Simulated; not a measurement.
## Li3VO4 (Pmn2_1):O_i (6-fold void), thermodynamic levels from a 64-atom cell

Charge states of O_i (6-fold void) in Li3VO4 (Pmn2_1), set against the band edges. Model: a cell of 64 host atoms with 1 O put in.

Main program and level: unnamed code; place-levels on PBEsol runs: charge-transition levels and formation energies with image-charge correction and potential alignment at the atomic sites.

**1. Set-up**

The cell holds 65 atoms: 24 Li, 8 V and 33 O. Its edges and angles: a = 9.648 Å, b = 9.648 Å, c = 9.648 Å, α = 98.7°, β = 111.7°, γ = 118.7°. It derives from Li3VO4 (space group Pmn2_1). Nearest the centre at fractional (0.414, 0.165, 0.249): O65 at 0.00 Å, Li23 at 2.02 Å, O33 at 2.02 Å, O42 at 2.02 Å, Li5 at 2.03 Å, Li9 at 2.03 Å, O57 at 2.29 Å, O37 at 2.37 Å.

The host's dielectric constants go in as inputs: (3.25, 3.13, 3.33) for the electrons alone, (6.65, 6.29, 7.70) with the ions, from a response run on this crystal (DFPT, PBEsol) at that run's own cell.

The cell's shortest repeat is 9.6 Å.

**2. The runs of each charge state**

A transition level is the Fermi level at which two charge states cost the same, so each charge needs its own total energy, at its own relaxed structure.

Each atom starts 0.05 Å or so off its site in a random direction: a symmetric start keeps its symmetry, and would miss off-centre moves and Jahn–Teller distortions. Forces are taken at one point at (¼, ¼, ¼). The cell holds 2 electrons more than the neutral one, with a uniform background that keeps it neutral on the whole.

The sampling was tested on the host first: at the k-points planned (1x1x1 shifted 0.25 0.25 0.25) its energy lies -0.001 eV an atom from the dense-mesh value, under the bound of 0.02 eV set for this test; that bounds the host's error, not the defect's.

One state's input; the others differ in charge, spin, start and seed, and in occupations where the table says so.

Contents of qm2.relax/input.yaml:

```yaml
crystal:
  lattice:
    - [-6.28601216, 5.41796067, 4.92165736]
    - [6.28601216, -5.41796067, 4.92165736]
    - [6.28601216, 5.41796067, -4.92165736]
  atoms:
    - { symbol: Li, position: [0.33914451, 0.12883353, 0.45779915] }
    - { symbol: Li, position: [0.33914451, 0.62883353, 0.95779915] }
[... 2 atom lines left out ...]
    - { symbol: Li, position: [0.42103438, 0.38134536, 0.29220085] }
[... 3 atom lines left out ...]
    - { symbol: Li, position: [0.42103438, 0.12883353, 0.03968902] }
[... 4 atom lines left out ...]
    - { symbol: Li, position: [0.33914451, 0.88134536, 0.21031098] }
[... 6 atom lines left out ...]
    - { symbol: Li, position: [0.17205696, 0.25533765, 0.91671931] }
[... 1 atom line left out ...]
    - { symbol: Li, position: [0.67205696, 0.25533765, 0.41671931] }
[... 1 atom line left out ...]
    - { symbol: V, position: [0.08546854, 0.00052658, 0.08494196] }
[... 2 atom lines left out ...]
    - { symbol: V, position: [0.58546854, 0.50052658, 0.08494196] }
[... 2 atom lines left out ...]
    - { symbol: V, position: [0.66558462, 0.00052658, 0.16505804] }
    - { symbol: V, position: [0.66558462, 0.50052658, 0.66505804] }
    - { symbol: O, position: [0.21519257, 0.1676592, 0.27234663] }
[... 3 atom lines left out ...]
    - { symbol: O, position: [0.41314872, 0.32682811, 0.08632061] }
[... 4 atom lines left out ...]
    - { symbol: O, position: [0.21519257, 0.94284594, 0.04753337] }
[... 4 atom lines left out ...]
    - { symbol: O, position: [0.64531257, 0.44284594, 0.47765337] }
[... 3 atom lines left out ...]
    - { symbol: O, position: [0.64531257, 0.1676592, 0.20246663] }
[... 5 atom lines left out ...]
    - { symbol: O, position: [0.48901763, 0.05452162, 0.43449601] }
[... 1 atom line left out ...]
    - { symbol: O, position: [0.98901763, 0.05452162, 0.93449601] }
[... 1 atom line left out ...]
    - { symbol: O, position: [0.49050749, 0.32682811, 0.66367939] }
    - { symbol: O, position: [0.49050749, 0.82682811, 0.16367939] }
[... 2 atom lines left out ...]
    - { symbol: O, position: [0.414178, 0.165194, 0.248984] }
  host:
    repeats: [1, 1, 1]
    atoms:
      - { symbol: Li, position: [0.33914451, 0.12883353, 0.45779915] }
      - { symbol: Li, position: [0.33914451, 0.62883353, 0.95779915] }
      # ... 62 more atoms of the perfect host
total_charge: -2
basis:
  ecutwfc: 420
  xc_grid: 2
hamiltonian:
  xc: pbesol
kpoints:
  mp_grid: { grid: [1, 1, 1], shift: [0.25, 0.25, 0.25] }
scf:
  occupations: { method: fixed }
  max_iter: 60
output:
  forces: true
  charged_corrections:
    epsilon: [3.25, 3.13, 3.33]
    static_epsilon: [6.65, 6.29, 7.7]
    defect_position: [0.414178, 0.165194, 0.248984]
relax:
  f_tol: 0.02
  max_steps: 80
  random_displacement: { amplitude: 0.05, seed: 4522 }
checkpoint:
  write: "../qm2.relax.run"
  compress: false
  write_wavefunctions: true
  write_every: 100000
```

The run is started by

```
$ dft run input.yaml --threads 4 --pin off --max-ram 7536MiB --backend cpu --events-out ev --progress --plain --runs-dir out
```

The relaxed structure is kept and the sampling changed to a 2×2×2 shifted mesh.

The run of this state that the levels use, under PBEsol:

Contents of qm2.point/input.yaml:

```yaml
crystal:
  checkpoint: "../qm2.relax.run"
  host: checkpoint
total_charge: -2
basis:
  ecutwfc: 420
  xc_grid: 2
hamiltonian:
  xc: pbesol
kpoints:
  mp_grid: { grid: [2, 2, 2], shift: [0.5, 0.5, 0.5] }
scf:
  occupations: { method: fermi_dirac, width: 0.01 }
  max_iter: 60
output:
  forces: true
  eigenvalues: true
  charged_corrections:
    epsilon: [3.25, 3.13, 3.33]
    static_epsilon: [6.65, 6.29, 7.7]
    defect_position: [0.414178, 0.165194, 0.248984]
  eigenstates: { localisation: true }
  populations: true
checkpoint:
  read: "../qm2.relax.run"
  write: "../qm2.point.run"
  compress: false
  write_wavefunctions: false
  write_every: 100000
```

Relaxations under PBEsol at one point at (¼, ¼, ¼); times on 4 threads of Arm Neoverse V2, shared host:

```tsv
charge	moment (μB)	occupations	outcome	steps	largest displacement against the far atoms (Å)	time
−2	0	fixed	converged	11	0.63	77 s
−2	2	fixed	not converged	-	-	61 s
−2	2	fermi-dirac	converged	23	0.68	9.5 min
−1	1	fixed	converged	16	0.52	4.1 min
0	0	fixed	converged	17	1.28	2.1 min
0	2	fixed	converged	10	0.37	2.5 min
+1	1	fixed	converged	20	1.57	6 min
```

Single points under PBEsol at a 2×2×2 shifted mesh; times on 4 threads of Arm Neoverse V2, shared host:

```tsv
charge	moment (μB)	occupations	outcome	time
−2	0	fermi-dirac	converged	41 s
−2	2	fermi-dirac	converged	2.5 min
−1	1	fermi-dirac	converged	86 s
0	0	fermi-dirac	converged	37 s
0	2	fermi-dirac	converged	96 s
+1	1	fermi-dirac	converged	99 s
```

Distances (Å) from O65 to the nearest atoms after relaxation with PBEsol:

```tsv
charge	moment (μB)	1.	2.	3.	4.	5.	6.
−2	0	Li 1.91	Li 1.92	Li 1.92	V 1.93	Li 1.99	Li 1.99
−2	2	V 1.88	Li 1.90	Li 2.00	O 2.05	Li 2.21	Li 2.23
−1	1	V 1.89	Li 1.96	Li 2.01	O 2.03	Li 2.16	Li 2.16
0	0	O 1.46	Li 1.85	V 1.89	Li 2.08	O 2.55	O 2.60
0	2	Li 2.04	Li 2.04	V 2.06	O 2.09	O 2.09	Li 2.24
+1	1	O 1.35	V 1.96	Li 1.98	O 2.49	Li 2.59	O 2.71
```

**3. place-levels, PBEsol**

A charged cell interacts with its images and the background, and its potential has another zero than the host's. place-levels removes the first by a point-charge model, screened by the static dielectric constant since the ions have relaxed around the charge, and the second by comparing potentials at atoms far from the defect.

The host is a run of the defect-free crystal in the same cutoffs, grids and k-points, so that basis and sampling errors cancel in part in the differences. Its band edges come from a run of the primitive cell that searches the zone for them. Chemical potentials are energies per atom of O (O2 molecule), run with the same functional and cutoff.

Contents of levels.point.yaml:

```yaml
host:
  run: host.point.run
  levels_from: { run: edges.point.run }
states: [qm2.point.run, qm2_M2.point.run, qm1_M1.point.run, q0.point.run, q0_M2.point.run, qp1_M1.point.run]
geometry_from:
  qm2.point.run: qm2.relax.run
  qm2_M2.point.run: qm2_M2.relax_smeared.run
  qm1_M1.point.run: qm1_M1.relax.run
  q0.point.run: q0.relax.run
  q0_M2.point.run: q0_M2.relax.run
  qp1_M1.point.run: qp1_M1.relax.run
  host.point.run: host.relax.run
chemical_potentials:
  O:
    energy: -558.282649
    dataset: "<sha256 of the dataset>"
epsilon: [3.25, 3.13, 3.33]
static_epsilon: [6.65, 6.29, 7.7]
vertical:
  - { from: qm2.point.run, to: qm2.point_neutral.run }
  - { from: qm2_M2.point.run, to: qm2_M2.point_neutral.run }
  - { from: qm1_M1.point.run, to: qm1_M1.point_neutral.run }
  - { from: qp1_M1.point.run, to: qp1_M1.point_neutral.run }
```

The run is started by

```
$ dft place-levels levels.point.yaml -- --threads 4 --pin off --max-ram 7536MiB
```

Numbers of over 12 decimals in the logs are rounded to 6 here.

Output:

```text
[... repeated set-up lines and file paths are left out, and long positions are rounded to six places ...]
(+1/0) 0.418 eV above the valence edge, 3.636 eV under the conduction edge
(0/-1) 3.012 eV above the valence edge, 1.042 eV under the conduction edge; not on the lower envelope
(-1/-2) 2.850 eV above the valence edge, 1.204 eV under the conduction edge; not on the lower envelope
(0/-2) 2.931 eV above the valence edge, 1.123 eV under the conduction edge: charges between them are lowest nowhere
formation energy of charge +1: +0.826 eV with the Fermi level at the valence edge
formation energy of charge 0: +1.244 eV with the Fermi level at the valence edge
formation energy of charge -1: +4.256 eV with the Fermi level at the valence edge
formation energy of charge -2: +7.106 eV with the Fermi level at the valence edge
vertical -2 to 0: no energy, since no alignment is typed
  the change from vertical[0].from (qm2.point.run) to vertical[0].to (qm2.point_neutral.run): by its potential at epsilon [3.25, 3.13, 3.33] it stands at 0.192 0.033 0.144, with an rms radius of about 3.1 Å (2.1 1.6 1.6 Å across the planes of the cell's [...]
vertical -2 to 0: no energy, since no alignment is typed
  the change from vertical[1].from (qm2_M2.point.run) to vertical[1].to (qm2_M2.point_neutral.run): by its potential at epsilon [3.25, 3.13, 3.33] it stands at 0.138 0.013 0.093, with an rms radius of about 3.5 Å (1.8 2.0 2.2 Å across the planes of the cell's [...]
vertical -1 to 0: no energy, since no alignment is typed
  the change from vertical[2].from (qm1_M1.point.run) to vertical[2].to (qm1_M1.point_neutral.run): by its spins about the atoms it stands at 0.270 0.025 0.139, with an rms radius of about 2.2 Å (1.2 1.3 1.3 Å across the planes of the cell's vectors); [...]
vertical +1 to 0: no energy, since no alignment is typed
  the change from vertical[3].from (qp1_M1.point.run) to vertical[3].to (qp1_M1.point_neutral.run): by its potential at epsilon [3.25, 3.13, 3.33] it stands at 0.187 0.980 0.068, with an rms radius of about 1.3 Å (0.9 0.8 0.6 Å across the planes of the cell's [...]
  edges by pbesol of host.levels_from (edges.point.run), its mesh sampled to repeats of 27.09 Å (the valence edge +0.048 eV and the conduction edge -0.022 eV from those of the host's own run), gap 4.054 eV; the host is sampled to repeats of 19.69 Å
  the defect's cells are sampled to repeats of 19.69 Å, like sampling
  charge +1: -46533.8703 eV with its correction of +0.453 eV, at epsilon [6.65, 6.29, 7.7], aligned at sites: +0.1078 eV, mean over 26 atomic sites at or beyond 4.82 Å from the defect at [0.4142, 0.1652, 0.2490], with +0.002815 for the charge's moments and [...]
  charge 0: +0.000 eV for its dipole among its images, +0.000 omitted
  charge -1: -46524.2400 eV with its correction of +0.122 eV, at epsilon [6.65, 6.29, 7.7], aligned at sites: +0.2235 eV, mean over 26 atomic sites at or beyond 4.82 Å from the defect at [0.4142, 0.1652, 0.2490], with +0.052939 for the charge's moments and [...]
  charge -2: -46518.2903 eV with its correction of +0.740 eV, at epsilon [6.65, 6.29, 7.7], aligned at sites: +0.3210 eV, mean over 26 atomic sites at or beyond 4.82 Å from the defect at [0.4142, 0.1652, 0.2490], with +0.109950 for the charge's moments and [...]
  charge 0: states[4] (q0_M2.point.run) stands 1.818 eV higher, with a moment of 2.00 μB against 0.00
  charge -2: states[1] (qm2_M2.point.run) stands 1.795 eV higher, with a moment of 2.00 μB against 0.00
  states[1] (qm2_M2.point.run): levels filled in part (TS 0.015 eV): its energy is of no whole electron's
  of states[5] (qp1_M1.point.run): its displacements don't fall off away from the defect: farther atoms stand 0.041 Å off the host's places. [...]
  of states[3] (q0.point.run): its displacements don't fall off away from the defect: farther atoms stand 0.036 Å off the host's places. [...]
  of states[2] (qm1_M1.point.run): its alignment with the host at atomic sites is doubtful: the mean over the far sites moves by -0.0604 eV from their farther parts to their nearer, more than 0.05 eV. [...]
  of states[0] (qm2.point.run): it parts from the run at its places by a charge that spreads by about 2.1 Å along one vector (1.3 Å or more is wide), by its potential at epsilon [3.25, 3.13, 3.33], taken for that of held ions (one typed too small widens it), [...]
  of states[4] (q0_M2.point.run): its displacements don't fall off away from the defect: farther atoms stand 0.052 Å off the host's places. [...]
  of states[1] (qm2_M2.point.run): it parts from the run at its places by a charge that spreads by about 2.2 Å along one vector (1.4 Å or more is wide), by its potential at epsilon [3.25, 3.13, 3.33], taken for that of held ions (one typed too small widens [...]
  of vertical[0].from (qm2.point.run): its displacements don't fall off away from the defect: farther atoms stand 0.1 Å off the host's places. [...]
  of vertical[0].to (qm2.point_neutral.run): its displacements don't fall off away from the defect: farther atoms stand 0.1 Å off the host's places. [...]
  vertical[1].from (qm2_M2.point.run): levels filled in part (TS 0.015 eV): its energy is of no whole electron's
  of vertical[1].from (qm2_M2.point.run): its displacements don't fall off away from the defect: farther atoms stand 0.071 Å off the host's places. [...]
  of vertical[1].to (qm2_M2.point_neutral.run): its displacements don't fall off away from the defect: farther atoms stand 0.071 Å off the host's places. [...]
  of vertical[2].from (qm1_M1.point.run): its displacements don't fall off away from the defect: farther atoms stand 0.07 Å off the host's places. [...]
  of vertical[2].to (qm1_M1.point_neutral.run): its displacements don't fall off away from the defect: farther atoms stand 0.07 Å off the host's places. [...]
  of vertical[3].from (qp1_M1.point.run): its displacements don't fall off away from the defect: farther atoms stand 0.041 Å off the host's places. [...]
  of vertical[3].to (qp1_M1.point_neutral.run): its displacements don't fall off away from the defect: farther atoms stand 0.041 Å off the host's places. [...]
```

It took 0.55 s on 4 threads of Arm Neoverse V2, shared host.

Levels between the charges placed, in eV above the valence top:

```tsv
	gap (eV)	(+1/0)	(0/−1)	(−1/−2)
PBEsol	4.05	0.42	3.01	2.85
```

Corrections by state:

```tsv
charge	moment (μB)	image terms and alignment (eV)	band filling (eV)	ε used	over the lowest of its charge, as the program ranks them, band filling apart (eV)
+1	1.0	0.453	-	principal values (6.29, 6.65, 7.70)	0.000
0	0.0	0.000	-	-	0.000
−1	1.0	0.122	-	principal values (6.29, 6.65, 7.70)	0.000
−2	0.0	0.740	-	principal values (6.29, 6.65, 7.70)	0.000
0	2.0	0.000	-	-	1.818
−2	2.0	0.609	-	principal values (6.29, 6.65, 7.70)	1.795
```

The charged structures listed were also run neutral, and place-levels reads from each pair, by the potential or the spins, how wide the charge is by which they differ; that can be the carrier of either run.

```tsv
charge	rms radius (Å)	spread where it is widest against the cell (Å)	wide from (Å)	reading
+1	1.3	0.89	1.26	narrow
−1	2.2	1.31	1.34	narrow
−2	3.1	2.12	1.26	wide
```

The neutral runs of these pairs need not share the spin of the lowest neutral state, and very wide values only mean spread over the cell.

From the program's caveats on the states, each cut to its opening words:

- charge +1 (1 μB): its displacements don't fall off away from the defect: farther atoms stand 0.041 Å off the host's places
- charge 0: its displacements don't fall off away from the defect: farther atoms stand 0.036 Å off the host's places
- charge −1 (1 μB): its alignment with the host at atomic sites is doubtful: the mean over the far sites moves by -0.0604 eV from their farther parts to their nearer, more than [...]
- charge −1 (1 μB): the far atoms show a dipole or second moment of the defect's charge, for which the correction takes or leaves out 0.053 eV: further moments aren't read, and [...]
- charge −1 (1 μB): its displacements don't fall off away from the defect: farther atoms stand 0.07 Å off the host's places
- charge −2: it parts from the run at its places by a charge that spreads by about 2.1 Å along one vector (1.3 Å or more is wide), by its potential at epsilon [3.25, 3.13, [...]
- charge −2: its alignment with the host at atomic sites is doubtful: the mean over the far sites moves by -0.1157 eV from their farther parts to their nearer, more than [...]
- charge −2: the far atoms show a dipole or second moment of the defect's charge, for which the correction takes or leaves out 0.22 eV: further moments aren't read, and the [...]
- charge −2: its displacements don't fall off away from the defect: farther atoms stand 0.1 Å off the host's places
- charge 0 (2 μB): its displacements don't fall off away from the defect: farther atoms stand 0.052 Å off the host's places
- charge −2 (2 μB): it parts from the run at its places by a charge that spreads by about 2.2 Å along one vector (1.4 Å or more is wide), by its potential at epsilon [3.25, 3.13, [...]
- charge −2 (2 μB): its alignment with the host at atomic sites is doubtful: the mean over the far sites moves by -0.0953 eV from their farther parts to their nearer, more than [...]
- charge −2 (2 μB): the far atoms show a dipole or second moment of the defect's charge, for which the correction takes or leaves out 0.098 eV: further moments aren't read, and [...]
- charge −2 (2 μB): its displacements don't fall off away from the defect: farther atoms stand 0.071 Å off the host's places

Chemical potentials of the elements' reference phases, run alike. Formation energy by charge state (elemental references; gap 4.05 eV):

```tsv
charge	at valence top (eV)	at conduction bottom (eV)	correction included (eV)
+1	0.83	4.88	0.45
0	1.24	1.24	0.00
−1	4.26	0.20	0.12
−2	7.11	-1.00	0.74
```

```
Fermi level (eV)  lowest formation energy (eV)
            0.00                          0.83
            0.37                          1.19
            0.74                          1.24
            1.10                          1.24
            1.47                          1.24
            1.84                          1.24
            2.21                          1.24
            2.58                          1.24
            2.95                          1.21
            3.32                          0.47
            3.69                         -0.27
            4.05                         -1.00
```

**4. Summary of results**

```json
{"gap of the host": "4.05 eV (PBEsol)", "level (plus 1/0)": "0.42 eV above the valence top", "level (0/minus 1)": "3.01 eV above the valence top, not a change between lowest states", "level (minus 1/minus 2)": "2.85 eV above the valence top, not a change between lowest states", "level (0/minus 2)": "2.93 eV above the valence top", "lowest of the charges placed, just above the valence top (0.02 eV)": "+1", "lowest of the charges placed, just below the conduction bottom (0.02 eV)": "−2", "lowest formation energy at mid-gap of the charges run, elemental references": "1.24 eV"}
```

Of the charges placed (−2, −1, 0 and +1), the lowest changes at 0.42 eV (+1/0) and 2.93 eV (0/−2) above the valence top, in a gap of 4.05 eV. (+1/0) lies nearer to a band edge than the share of the finite-size correction in it (0.45 eV), and that correction holds for a localised charge alone. (0/−2) passes over charge −1, which lies 0.08 eV above the two there; a lower structure or spin state of it, if missed, would change that. Charges above +1 and below −2 were not placed, so these runs say nothing of levels that involve them. States placed: +1 at 1 μB; 0 at 0 μB and 2 μB; −1 at 1 μB; −2 at 0 μB and 2 μB. Other spin states or structures, where not listed, weren't placed. At charge 0 and +1 the atom put in ends up to 1.5 Å from its starting place, so the name tells the start alone and the levels can join different sites. The program doubts the alignment of potentials for at least one state, a sign that the cell is small. What this leaves open: PBEsol makes the gap too small and tends to spread out bound carriers; where a gas molecule sets a chemical potential or the host's formation energy, its binding is uncorrected.

[Logs are printed without paths, hosts, clocks, repeated set-up lines and the standing remarks that a program may print on its own settings, such as how far it seeks lower states.]

[Hosts, paths, dates, database ids (printed as entryN), source tags and the programs' standing remarks are cut or masked in the printed files.]

[Where a table of states has a column of steps, it counts the stored structures, which are thinned; the runs took as many ionic steps or more.]

[A defect's name tells the site on which it was built; relaxed atoms can leave that site.]

[For some hosts the program warned that the k-mesh of the response run may be too coarse for force constants and the static dielectric constant; such warnings are not shown here.]
